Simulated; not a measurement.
# Preparing LaNbO4 (C2/c) as a host crystal

Aim: the runs on the perfect crystal LaNbO4 (C2/c) that a defect calculation needs first.

Method: plane-wave PAW DFT, LDA; relaxation of the host's cell and atoms, in the first sound run; inputs show where later runs differ.

### Step 1. Set-up

It takes space group C2/c (No. 15, monoclinic). The conventional cell has a = 7.381 Å, b = 11.549 Å, c = 5.238 Å, α = 90.00°, β = 131.06°, γ = 90.00°. La has 8 O at 2.46 to 2.55 Å nearest. Nearest to Nb lie 4 O at 1.87 to 1.94 Å. Nearest to O lie 2 Nb at 1.94 to 2.54 Å and 2 La at 2.49 to 2.55 Å. Nearest to O lie 1 Nb at 1.87 Å and 2 La at 2.46 to 2.52 Å. Farther neighbours and most contacts between anions are not listed.

### Step 2. Host cell relaxation

Cell and atoms are relaxed together, until forces and stress fall under their thresholds.

Input file cell/input.yaml:

```yaml
crystal:
  lattice:
    - [3.6903076, -5.7743674, 0.0]
    - [3.6903076, 5.7743674, 0.0]
    - [-3.4407208, 0.0, 3.9500906]
  atoms:
    - { symbol: La, position: [0.6294335, 0.3705665, 0.75] }
    - { symbol: La, position: [0.3705665, 0.6294335, 0.25] }
    - { symbol: Nb, position: [0.10453153, 0.89546847, 0.75] }
    - { symbol: Nb, position: [0.89546847, 0.10453153, 0.25] }
    - { symbol: O, position: [0.79365051, 0.7290684, 0.31249449] }
    - { symbol: O, position: [0.2709316, 0.20634949, 0.18750551] }
    - { symbol: O, position: [0.20634949, 0.2709316, 0.68750551] }
    - { symbol: O, position: [0.7290684, 0.79365051, 0.81249449] }
    - { symbol: O, position: [0.05493291, 0.64330766, 0.83925586] }
    - { symbol: O, position: [0.35669234, 0.94506709, 0.66074414] }
    - { symbol: O, position: [0.94506709, 0.35669234, 0.16074414] }
    - { symbol: O, position: [0.64330766, 0.05493291, 0.33925586] }
basis:
  ecutwfc: 420
  xc_grid: 2
hamiltonian:
  xc: lda
kpoints:
  mp_grid: { grid: [6, 6, 7] }
scf:
  occupations: { method: fixed }
  max_iter: 100
relax:
  f_tol: 0.005
  max_steps: 60
  cell: {}
output:
  forces: true
  stress: true
checkpoint:
  write: "../cell.run"
  compress: false
  write_wavefunctions: false
  write_every: 100000
```

Started as:

```sh
dft run input.yaml --threads 4 --pin off --max-ram 7536MiB --backend cpu --events-out ev --progress --plain --runs-dir out
```

Numbers of over 12 decimals in the logs are rounded to 6 here.

The program printed:

```text
[... repeated set-up lines and file paths are left out, and long positions are rounded to six places ...]
Engine: dft, x86_64-unknown-linux-gnu
Pseudopotentials: kind: paw
Pseudopotential: La, paw, valence charge 11, recommended cutoff 420 eV (normal), La.paw
Pseudopotential: Nb, paw, valence charge 13, recommended cutoff 420 eV (normal), Nb.paw
Pseudopotential: O, paw, valence charge 6, recommended cutoff 420 eV (normal), O.paw
Functional definition: SPW92
  exchange = slater_x
  correlation = pw_c
Crystal: 12 atoms, lattice volume = 168.346 Å³
Basis set: ecut = 420 eV, 3307 PW (Γ), exchange–correlation on 96×96×72 points (8 copies of the dense FFT grid, shifted against one another)
Bands: 60, of which v1, the nominal top of the filled ones, is band 48 counted from 1 (47 counted from 0)
Symmetry: 4 space group operations
Space group: C2/c (ITA 15), of the structure as read, at distance tolerance 5.5e-5 Å
k-points: 76 of 252
Non-local potential: La, projectors of the file, l = 0: 3, l = 1: 2, l = 2: 2, l = 3: 3
Non-local potential: Nb, projectors of the file, l = 0: 3, l = 1: 2, l = 2: 2, l = 3: 1
Non-local potential: O, projectors of the file, l = 0: 2, l = 1: 2, l = 2: 1
PAW form: soft (Blöchl's): semilocal exchange-correlation on the pseudo side does not see the compensation charge
PAW frozen core: La, regenerated for the run's functional, and the local potential with it (the file was generated under x = pbe(κ = 0.804, μ = 0.219515), c = pbe(β = 0.066725))
PAW frozen core: Nb, regenerated for the run's functional, and the local potential with it (the file was generated under x = pbe(κ = 0.804, μ = 0.219515), c = pbe(β = 0.066725))
PAW frozen core: O, regenerated for the run's functional, and the local potential with it (the file was generated under x = pbe(κ = 0.804, μ = 0.219515), c = pbe(β = 0.066725))
PAW one-centre angular grid: La, 590 points (default); XC on 64 Gauss nodes
PAW one-centre angular grid: Nb, 590 points (default); XC on 64 Gauss nodes
PAW one-centre angular grid: O, 110 points (default); XC on 64 Gauss nodes
Initial density: superposition of atomic densities (neutral atoms: chi_scale 0, normalization atom), corrected by the library's trained network
Initial wavefunctions: pseudopotential atomic-orbital guess
Functional: x = slater, c = lda
SCF iter   1: F=—  HF=-25497.796850 eV  |F-HF|=—  |Δ(HF+E_count)|=         —  Δρ=1.76e-2  dr2=4.92e-1  ethr=1.77e-3  ⟨swp⟩=4.6  Hψ=15452  notcnv=0  defer=723
preconditioner: auto → Resta (q_TF=auto, 2.484 Å⁻¹)  ε∞=5.9  [insulator: Δε(μ)=3.374 eV  Ē_g=11.257 eV  n_scr=36 (ndim 8)  ℏωp=24.9 eV  f_vac=0.029  ε∞_Penn≈5.9]
SCF iter   2: F=—  HF=-25497.703052 eV  |F-HF|=—  |Δ(HF+E_count)|=   9.38e-2  Δρ=7.01e-3  dr2=6.19e-2  ethr=5.12e-4  ⟨swp⟩=2.8  Hψ=8280  notcnv=0  defer=736
SCF iter   3: F=—  HF=-25497.691261 eV  |F-HF|=—  |Δ(HF+E_count)|=   1.18e-2  Δρ=2.51e-3  dr2=6.80e-3  ethr=6.44e-5  ⟨swp⟩=2.9  Hψ=6030  notcnv=0  defer=455
automatic band count: iteration 3 solves 56 bands in place of 60: the levels show a gap, and the empty bands left out lie too high to hold charge; the band table lists the bands solved (type scf.n_extra_bands for more)
SCF iter   4: F=—  HF=-25497.689825 eV  |F-HF|=—  |Δ(HF+E_count)|=   1.44e-3  Δρ=7.40e-4  dr2=9.06e-4  ethr=7.09e-6  ⟨swp⟩=3.0  Hψ=6112  notcnv=0  defer=456
SCF iter   5: F=—  HF=-25497.689694 eV  |F-HF|=—  |Δ(HF+E_count)|=   1.31e-4  Δρ=3.37e-4  dr2=1.95e-4  ethr=9.43e-7  ⟨swp⟩=2.0  Hψ=6730  notcnv=0  defer=456
SCF iter   6: F=—  HF=-25497.689670 eV  |F-HF|=—  |Δ(HF+E_count)|=   2.43e-5  Δρ=8.53e-5  dr2=1.45e-5  ethr=2.03e-7  ⟨swp⟩=2.0  Hψ=5505  notcnv=0  defer=447
SCF iter   7: F=—  HF=-25497.689606 eV  |F-HF|=—  |Δ(HF+E_count)|=   6.40e-5  Δρ=1.53e-5  dr2=5.52e-7  ethr=1.51e-8  ⟨swp⟩=2.9  Hψ=8541  notcnv=0  defer=376
SCF iter   8: F=-25497.689606 eV  HF=-25497.689606 eV  |F-HF|=7.02e-10  |Δ(HF+E_count)|=   1.83e-7  Δρ=3.64e-6  dr2=3.13e-8  ethr=1.04e-10  ⟨swp⟩=4.6  Hψ=15778  notcnv=0
SCF 1 converged in 8 iterations: F = -25497.689606 eV  dr2 = 3.13e-8
  greatest PAW one-centre occupation: 0.997 electrons in one spin orbital (limit 2), on the Nb atom at site 3 (counted from 0), in its partial waves of l = 0
relax step   1: F+E_penalty+E_count = -25497.68960634 eV  Δ(F+E_penalty+E_count) = +0.000e0 eV  max|allowed force component| = 5.338e-1 eV/Å  Δτ_max = 0.0000 Å  P = -9.720 GPa  Ω = 168.346 Å³  (8 SCF iters, dr2 threshold 1.00e-7 eV, accepted)
[... the SCF cycles and remarks between the steps are left out from here to the last step ...]
relax step   2: F+E_penalty+E_count = -25497.70940658 eV  Δ(F+E_penalty+E_count) = -1.980e-2 eV  max|allowed force component| = 4.628e-1 eV/Å  Δτ_max = 0.0464 Å  P = +10.363 GPa  Ω = 149.909 Å³  energy of the carried Pulay correction = +9.424e-2 eV  (8 SCF iters, dr2 threshold 1.20e-6 eV, rejected (line search))
relax step   3: F+E_penalty+E_count = -25498.00873787 eV  Δ(F+E_penalty+E_count) = -3.191e-1 eV  max|allowed force component| = 8.376e-2 eV/Å  Δτ_max = 0.0348 Å  P = -1.304 GPa  Ω = 160.329 Å³  energy of the carried Pulay correction = +3.968e-2 eV  (11 SCF iters, accepted)
relax step   4: F+E_penalty+E_count = -25498.02748908 eV  Δ(F+E_penalty+E_count) = -1.875e-2 eV  max|allowed force component| = 6.246e-2 eV/Å  Δτ_max = 0.0125 Å  P = +0.440 GPa  Ω = 158.790 Å³  energy of the carried Pulay correction = +4.752e-2 eV  (6 SCF iters, dr2 threshold 1.20e-6 eV, accepted)
relax step   5: F+E_penalty+E_count = -25498.03648888 eV  Δ(F+E_penalty+E_count) = -9.000e-3 eV  max|allowed force component| = 5.606e-2 eV/Å  Δτ_max = 0.0168 Å  P = +0.499 GPa  Ω = 158.577 Å³  energy of the carried Pulay correction = +4.860e-2 eV  (7 SCF iters, dr2 threshold 1.20e-6 eV, accepted)
relax step   6: F+E_penalty+E_count = -25498.04421666 eV  Δ(F+E_penalty+E_count) = -7.728e-3 eV  max|allowed force component| = 6.156e-2 eV/Å  Δτ_max = 0.0499 Å  P = +0.112 GPa  Ω = 158.346 Å³  energy of the carried Pulay correction = +4.979e-2 eV  (7 SCF iters, dr2 threshold 1.20e-6 eV, accepted)
relax step   7: F+E_penalty+E_count = -25498.04519695 eV  Δ(F+E_penalty+E_count) = -9.803e-4 eV  max|allowed force component| = 3.952e-2 eV/Å  Δτ_max = 0.0103 Å  P = +0.012 GPa  Ω = 158.568 Å³  energy of the carried Pulay correction = +4.865e-2 eV  (6 SCF iters, dr2 threshold 2.37e-7 eV, accepted)
relax step   8: F+E_penalty+E_count = -25498.04515936 eV  Δ(F+E_penalty+E_count) = +3.759e-5 eV  max|allowed force component| = 1.593e-2 eV/Å  Δτ_max = 0.0033 Å  P = -0.022 GPa  Ω = 158.598 Å³  energy of the carried Pulay correction = +4.850e-2 eV  (6 SCF iters, dr2 threshold 9.76e-8 eV, accepted)
relax step   9: F+E_penalty+E_count = -25498.04532290 eV  Δ(F+E_penalty+E_count) = -1.635e-4 eV  max|allowed force component| = 4.572e-3 eV/Å  Δτ_max = 0.0011 Å  P = -0.002 GPa  Ω = 158.574 Å³  energy of the carried Pulay correction = +4.862e-2 eV  (6 SCF iters, dr2 threshold 1.59e-8 eV, accepted)
relax step  10: F+E_penalty+E_count = -25498.01054881 eV  Δ(F+E_penalty+E_count) = +3.477e-2 eV  max|allowed force component| = 4.570e-3 eV/Å  Δτ_max = 0.0000 Å  P = -0.393 GPa  Ω = 158.574 Å³  stress off target by 4.81e-1 GPa  SCF on the basis re-selected at this cell (its energy is not comparable with the rows above)  (8 SCF iters)
relax step  11: F+E_penalty+E_count = -25498.01350291 eV  Δ(F+E_penalty+E_count) = -2.954e-3 eV  max|allowed force component| = 2.829e-2 eV/Å  Δτ_max = 0.0039 Å  P = +0.101 GPa  Ω = 158.079 Å³  energy of the carried Pulay correction = +2.515e-3 eV  (6 SCF iters, dr2 threshold 5.79e-7 eV, accepted)
relax step  12: F+E_penalty+E_count = -25498.01351450 eV  Δ(F+E_penalty+E_count) = -1.159e-5 eV  max|allowed force component| = 9.653e-3 eV/Å  Δτ_max = 0.0023 Å  P = +0.032 GPa  Ω = 158.109 Å³  energy of the carried Pulay correction = +2.362e-3 eV  (6 SCF iters, dr2 threshold 5.56e-8 eV, accepted)
relax step  13: F+E_penalty+E_count = -25498.01333307 eV  Δ(F+E_penalty+E_count) = +1.814e-4 eV  max|allowed force component| = 6.387e-3 eV/Å  Δτ_max = 0.0010 Å  P = -0.008 GPa  Ω = 158.151 Å³  energy of the carried Pulay correction = +2.150e-3 eV  (6 SCF iters, dr2 threshold 1.44e-8 eV, accepted)
relax step  14: F+E_penalty+E_count = -25498.01337002 eV  Δ(F+E_penalty+E_count) = -3.695e-5 eV  max|allowed force component| = 5.126e-4 eV/Å  Δτ_max = 0.0004 Å  P = -0.003 GPa  Ω = 158.144 Å³  energy of the carried Pulay correction = +2.184e-3 eV  (5 SCF iters, dr2 threshold 2.55e-9 eV, accepted)
iter 1 solved again at ethr=8.46e-8 eV; its pass at ethr=3.10e-3 eV (dr2=8.12e-5 eV) is discarded
SCF iter   1: F=—  HF=-25498.011293 eV  |F-HF|=—  |Δ(HF+E_count)|=         —  Δρ=3.01e-5  dr2=2.09e-7  ethr=8.46e-8  ⟨swp⟩=3.8  Hψ=26999  notcnv=0  defer=760
SCF iter   2: F=—  HF=-25498.011238 eV  |F-HF|=—  |Δ(HF+E_count)|=   5.54e-5  Δρ=1.42e-5  dr2=5.90e-8  ethr=2.17e-10  ⟨swp⟩=2.0  Hψ=7628  notcnv=0  defer=754
SCF iter   3: F=—  HF=-25498.011238 eV  |F-HF|=—  |Δ(HF+E_count)|=   1.05e-8  Δρ=5.67e-6  dr2=8.41e-9  ethr=6.14e-11  ⟨swp⟩=2.0  Hψ=5366  notcnv=0  defer=754
SCF iter   4: F=—  HF=-25498.011238 eV  |F-HF|=—  |Δ(HF+E_count)|=   1.88e-9  Δρ=6.03e-7  dr2=4.04e-10  ethr=8.76e-12  ⟨swp⟩=2.0  Hψ=5862  notcnv=0  defer=754
SCF iter   5: F=—  HF=-25498.011238 eV  |F-HF|=—  |Δ(HF+E_count)|=  2.91e-11  Δρ=2.93e-7  dr2=1.30e-10  ethr=1.00e-12  ⟨swp⟩=5.0  Hψ=19363  notcnv=0
SCF iter   6: F=-25498.011238 eV  HF=-25498.011238 eV  |F-HF|=3.64e-12  |Δ(HF+E_count)|=  1.82e-11  Δρ=6.53e-8  dr2=1.21e-11  ethr=1.00e-12  ⟨swp⟩=4.0  Hψ=13521  notcnv=0
SCF 15 converged in 6 iterations: F = -25498.011238 eV  dr2 = 1.21e-11
relax step  15: F+E_penalty+E_count = -25498.01123806 eV  Δ(F+E_penalty+E_count) = +2.132e-3 eV  max|allowed force component| = 5.213e-4 eV/Å  Δτ_max = 0.0000 Å  P = -0.017 GPa  Ω = 158.144 Å³  stress off target by 2.54e-2 GPa  SCF on the basis re-selected at this cell (its energy is not comparable with the rows above)  (6 SCF iters)
basis re-selected at this cell: Δ(F+E_penalty+E_count) = +2.132e-3 eV, ΔP = -0.014 GPa vs the last step (what re-selecting the basis moved, of the pressure what is left beyond the Pulay correction that the steps carried, after the strain that the cell walked [...]
SCF converged after 6 iterations
Free energy (F): -25498.011238 eV
Harris-Foulkes:  -25498.011238 eV  (|F-HF|=3.64e-12)
Internal energy: -25498.011238 eV  (E = F + TS)
E sigma→0 (E₀):  -25498.011238 eV
Fermi energy:    9.379648 eV
--- Per-component energies (eV) ---
  E_band       = -312.643538
  E_kinetic    = 2576.615648
  E_local      = -5340.344043  (includes V_loc(G=0)·N_el)
  E_nonlocal   = 839.464070
  E_hartree    = 1866.389859
  E_xc         = -1210.038492
  E_vxc        = -1471.610596  (∫ρ·V_xc dr)
  E_paw        = -17594.081075  (= ΣΔE_a)
  E_vpaw       = -649.568342  (= ΣTr[D̂ρ^β])
  E_aug_tail   = 0.020102  (compensation charges beyond the density's cutoff)
  E_ewald      = -6638.309499
  E_core_change = 2.272193  (= ΣΔE_core)
  E_smearing   = -0.000000  (= −TS)
  E_closure    = -0.000000  (closes the sum)
  Σ components = -25498.011238   (vs F -25498.011238, Δ=0.00e0)
--- Forces (eV/Å), atoms counted from 1 ---
  atom   1  La    -0.00000000    -0.00048264    -0.00000000
  atom   2  La     0.00000000     0.00048264     0.00000000
  atom   3  Nb     0.00000000    -0.00043399    -0.00000000
  atom   4  Nb     0.00000000     0.00043399     0.00000000
  atom   5  O      0.00000586     0.00024730     0.00015097
  atom   6  O     -0.00000586     0.00024730    -0.00015097
  atom   7  O     -0.00000586    -0.00024730    -0.00015097
  atom   8  O      0.00000586    -0.00024730     0.00015097
  atom   9  O      0.00034494     0.00052128    -0.00018849
  atom  10  O     -0.00034494     0.00052128     0.00018849
  atom  11  O     -0.00034494    -0.00052128     0.00018849
  atom  12  O      0.00034494    -0.00052128    -0.00018849
  max |Σ_I F_I| component: 1.08e-19 eV/Å
--- Stress (GPa, compression-positive) ---
       -0.019992       0.000000       0.008663
        0.000000      -0.025392       0.000000
        0.008663       0.000000      -0.005059
  P = ⅓ Tr σ = -0.0168 GPa (-0.168 kbar)
--- Relaxed structure (13 steps of the walk, 12 accepted, 2 SCFs on fresh bases) ---
  F+E_penalty+E_count = -25498.01123806 eV   max|allowed force component| = 5.213e-4 eV/Å   (the final SCF, on the basis selected at the relaxed cell)
  cell:  # Å, volume = 158.1444 Å³
    - [3.578823, -5.633377, 0.034651]
    - [3.578823, 5.633377, 0.034651]
    - [-3.299686, -2.024681657439091e-18, 3.890116]
  atoms:
    - { symbol: La, position: [0.631452, 0.368548, 0.750000] }
    - { symbol: La, position: [0.368548, 0.631452, 0.250000] }
    - { symbol: Nb, position: [0.098127, 0.901873, 0.750000] }
    - { symbol: Nb, position: [0.901873, 0.098127, 0.250000] }
    - { symbol: O, position: [0.798468, 0.737510, 0.301986] }
    - { symbol: O, position: [0.262490, 0.201532, 0.198014] }
    - { symbol: O, position: [0.201532, 0.262490, 0.698014] }
    - { symbol: O, position: [0.737510, 0.798468, 0.801986] }
    - { symbol: O, position: [0.056258, 0.645141, 0.838014] }
    - { symbol: O, position: [0.354859, 0.943742, 0.661986] }
    - { symbol: O, position: [0.943742, 0.354859, 0.161986] }
    - { symbol: O, position: [0.645141, 0.056258, 0.338014] }
```

Run time: 84 s. Hardware: 4 threads of AMD EPYC 9R14 (Zen 4), shared host; peak memory 0.99 GiB.

Relaxation path:

| step | energy less that of the first step (eV) | largest force component (eV/Å) | pressure (GPa) | volume (Å³) |
| --- | --- | --- | --- | --- |
| 1 | 0.0000 | 0.5338 | -9.72 | 168.35 |
| 2 | -0.0198 | 0.4628 | 10.36 | 149.91 |
| 3 | -0.3191 | 0.0838 | -1.30 | 160.33 |
| 4 | -0.3379 | 0.0625 | 0.44 | 158.79 |
| 5 | -0.3469 | 0.0561 | 0.50 | 158.58 |
| 6 | -0.3546 | 0.0616 | 0.11 | 158.35 |
| 7 | -0.3556 | 0.0395 | 0.01 | 158.57 |
| 8 | -0.3556 | 0.0159 | -0.02 | 158.60 |
| 9 | -0.3557 | 0.0046 | 0.00 | 158.57 |
| 10 | -0.3209 | 0.0046 | -0.39 | 158.57 |
| 11 | -0.3239 | 0.0283 | 0.10 | 158.08 |
| 12 | -0.3239 | 0.0097 | 0.03 | 158.11 |
| 13 | -0.3237 | 0.0064 | -0.01 | 158.15 |
| 14 | -0.3238 | 0.0005 | 0.00 | 158.14 |
| 15* | -0.3216 | 0.0005 | -0.02 | 158.14 |

Relaxation steps marked * repeat the geometry before them on a plane-wave basis chosen anew for their cell, so energy and pressure can jump there. The log counts 2 steps on a newly chosen plane-wave basis, not all of them marked here; energy and pressure can jump at such steps. Relaxation step 2 was tried and not accepted.

Forces are held to the 4 operations that the run works with; a distortion that breaks them can't arise in this run.

| cell as run | before | after | change |
| --- | --- | --- | --- |
| a (Å) | 6.853 | 6.674 | -2.6 % |
| b (Å) | 6.853 | 6.674 | -2.6 % |
| c (Å) | 5.238 | 5.101 | -2.6 % |
| α (°) | 110.71 | 110.05 | -0.6 % |
| β (°) | 110.71 | 110.05 | -0.6 % |
| γ (°) | 114.84 | 115.14 | +0.3 % |
| volume (Å³/atom) | 14.03 | 13.18 | -6.1 % |

The atoms that moved most (Å, as changes of fractional coordinates times the final cell):

| atom | dx | dy | dz | length |
| --- | --- | --- | --- | --- |
| O8 | 0.082 | -0.020 | -0.040 | 0.094 |
| O6 | -0.082 | 0.020 | 0.040 | 0.094 |
| O5 | 0.082 | 0.020 | -0.040 | 0.094 |
| O7 | -0.082 | -0.020 | 0.040 | 0.094 |
| Nb4 | 0.000 | -0.072 | 0.000 | 0.072 |
| Nb3 | 0.000 | 0.072 | 0.000 | 0.072 |
| La2 | 0.000 | 0.023 | 0.000 | 0.023 |
| La1 | 0.000 | -0.023 | 0.000 | 0.023 |

This step gave:

| Item | Value |
| --- | --- |
| pressure | -0.01681 GPa |

The relaxation ends with a largest force component of 5.2e-4 eV/Å and a pressure of -0.02 GPa.

[end of part 1 of 4]

[Logs are printed without paths, hosts, clocks, repeated set-up lines and the standing remarks that a program may print on its own settings, such as how far it seeks lower states.]

[Hosts, paths, dates, database ids (printed as entryN), source tags and the programs' standing remarks are cut or masked in the printed files.]

[Runs of the host that timed out are not shown.]

[For some hosts the program warned that the k-mesh of the response run may be too coarse for force constants and the static dielectric constant; such warnings are not always shown.]
